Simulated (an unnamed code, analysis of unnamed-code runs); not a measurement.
# SnO2 (P4_2/mnm), V_O hop (2.9 Å): barriers by charge state

Aim: compare the barrier of one jump in SnO2 (P4_2/mnm) across charge states. The case: V_O hop (2.9 Å), in a cell of 72 host atoms with 1 O taken out.

Method: migration barriers of one hop by charge state from climbing-image bands, PBEsol; no image-charge correction, which largely cancels along a path; PAW set soft_1, in analysis of the unnamed code runs 0.2.0.

## 1. The structure

The cell holds 71 atoms: 24 Sn and 47 O. Its edges and angles: a = 9.536 Å, b = 9.536 Å, c = 9.636 Å, α = 90.0°, β = 90.0°, γ = 90.0°. It derives from SnO2 (space group P4_2/mnm). Nearest the centre at fractional (0.375, 0.472, 0.417): O12 at 1.46 Å, Sn61 at 1.46 Å, O44 at 2.36 Å, Sn7 at 2.56 Å, O22 at 2.70 Å, O18 at 2.70 Å, Sn67 at 2.70 Å, O28 at 2.85 Å.

Coordinates:

```xyz
71
Lattice="9.5356 0.0000 0.0000 0.0000 9.5356 0.0000 0.0000 0.0000 9.6357" Properties=species:S:1:pos:R:3 pbc="T T T"
Sn    2.3839    2.3839    1.6060
Sn    0.0000    0.0000    0.0000
O     0.9237    3.8442    1.6060
O     3.8442    0.9237    1.6060
O     1.4602    1.4602    0.0000
O     3.3076    3.3076    0.0000
Sn    2.3839    2.3839    4.8179
Sn    0.0000    0.0000    3.2119
O     0.9237    3.8442    4.8179
O     3.8442    0.9237    4.8179
O     1.4602    1.4602    3.2119
O     3.3076    3.3076    3.2119
Sn    2.3839    2.3839    8.0298
Sn    0.0000    0.0000    6.4238
O     0.9237    3.8442    8.0298
O     3.8442    0.9237    8.0298
O     1.4602    1.4602    6.4238
O     3.3076    3.3076    6.4238
Sn    2.3839    7.1517    1.6060
Sn    0.0000    4.7678    0.0000
O     0.9237    8.6120    1.6060
O     3.8442    5.6915    1.6060
O     1.4602    6.2281    0.0000
O     3.3076    8.0754    0.0000
Sn    2.3839    7.1517    4.8179
Sn    0.0000    4.7678    3.2119
O     0.9237    8.6120    4.8179
O     1.4602    6.2281    3.2119
O     3.3076    8.0754    3.2119
Sn    2.3839    7.1517    8.0298
Sn    0.0000    4.7678    6.4238
O     0.9237    8.6120    8.0298
O     3.8442    5.6915    8.0298
O     1.4602    6.2281    6.4238
O     3.3076    8.0754    6.4238
Sn    7.1517    2.3839    1.6060
Sn    4.7678    0.0000    0.0000
O     5.6915    3.8442    1.6060
O     8.6120    0.9237    1.6060
O     6.2281    1.4602    0.0000
O     8.0754    3.3076    0.0000
Sn    7.1517    2.3839    4.8179
Sn    4.7678    0.0000    3.2119
O     5.6915    3.8442    4.8179
O     8.6120    0.9237    4.8179
O     6.2281    1.4602    3.2119
O     8.0754    3.3076    3.2119
Sn    7.1517    2.3839    8.0298
Sn    4.7678    0.0000    6.4238
O     5.6915    3.8442    8.0298
O     8.6120    0.9237    8.0298
O     6.2281    1.4602    6.4238
O     8.0754    3.3076    6.4238
Sn    7.1517    7.1517    1.6060
Sn    4.7678    4.7678    0.0000
O     5.6915    8.6120    1.6060
O     8.6120    5.6915    1.6060
O     6.2281    6.2281    0.0000
O     8.0754    8.0754    0.0000
Sn    7.1517    7.1517    4.8179
Sn    4.7678    4.7678    3.2119
O     5.6915    8.6120    4.8179
O     8.6120    5.6915    4.8179
O     6.2281    6.2281    3.2119
O     8.0754    8.0754    3.2119
Sn    7.1517    7.1517    8.0298
Sn    4.7678    4.7678    6.4238
O     5.6915    8.6120    8.0298
O     8.6120    5.6915    8.0298
O     6.2281    6.2281    6.4238
O     8.0754    8.0754    6.4238
```

The cell's shortest repeat is 9.5 Å.

## 2. The bands

Climbing-image bands with the unnamed code at one point at (¼, ¼, ¼), on 4 threads of Arm Neoverse V1, shared host:

```
charge  moment (μB)  images  iterations               energies along the band (eV)    time
    +2            0       5           9  0.00, 0.44, 1.04, 1.26, 0.95, 0.24, -0.01  22 min
     0            0       5           7  0.00, 0.49, 1.44, 1.80, 1.28, 0.27, -0.04  19 min
```

## 3. Barriers and rates

Arrhenius rates with an assumed prefactor of 1e13 per second. Table of hop rate by temperature:

```
temperature (K)  charge +2 (1/s)  charge +0 (1/s)
            200          1.5e-19          3.3e-33
            300           6.1e-9          4.8e-18
            400          0.00123          1.8e-10
            600              247          0.00690
            800            1.1e5             42.6
           1000            4.3e6             8002
```

## 4. What came out

```
barrier at charge plus 2 : 1.26 eV
barrier at charge 0      : 1.80 eV
```

**Reading.** The barrier is lowest at charge +2 (1.26 eV) and highest at 0 (1.80 eV). No image-charge correction is applied. The order of the top as a saddle was not checked for all atoms, so a bent path could be lower. What this leaves open: one k-point off the zone centre stands for the whole zone; spin–orbit coupling, which can matter with heavy atoms, is left out.

[Logs are printed without paths, hosts, clocks, repeated set-up lines and the standing remarks that a program may print on its own settings, such as how far it seeks lower states.]

[Hosts, paths, dates, database ids (printed as entryN), source tags and the programs' standing remarks are cut or masked in the printed files.]
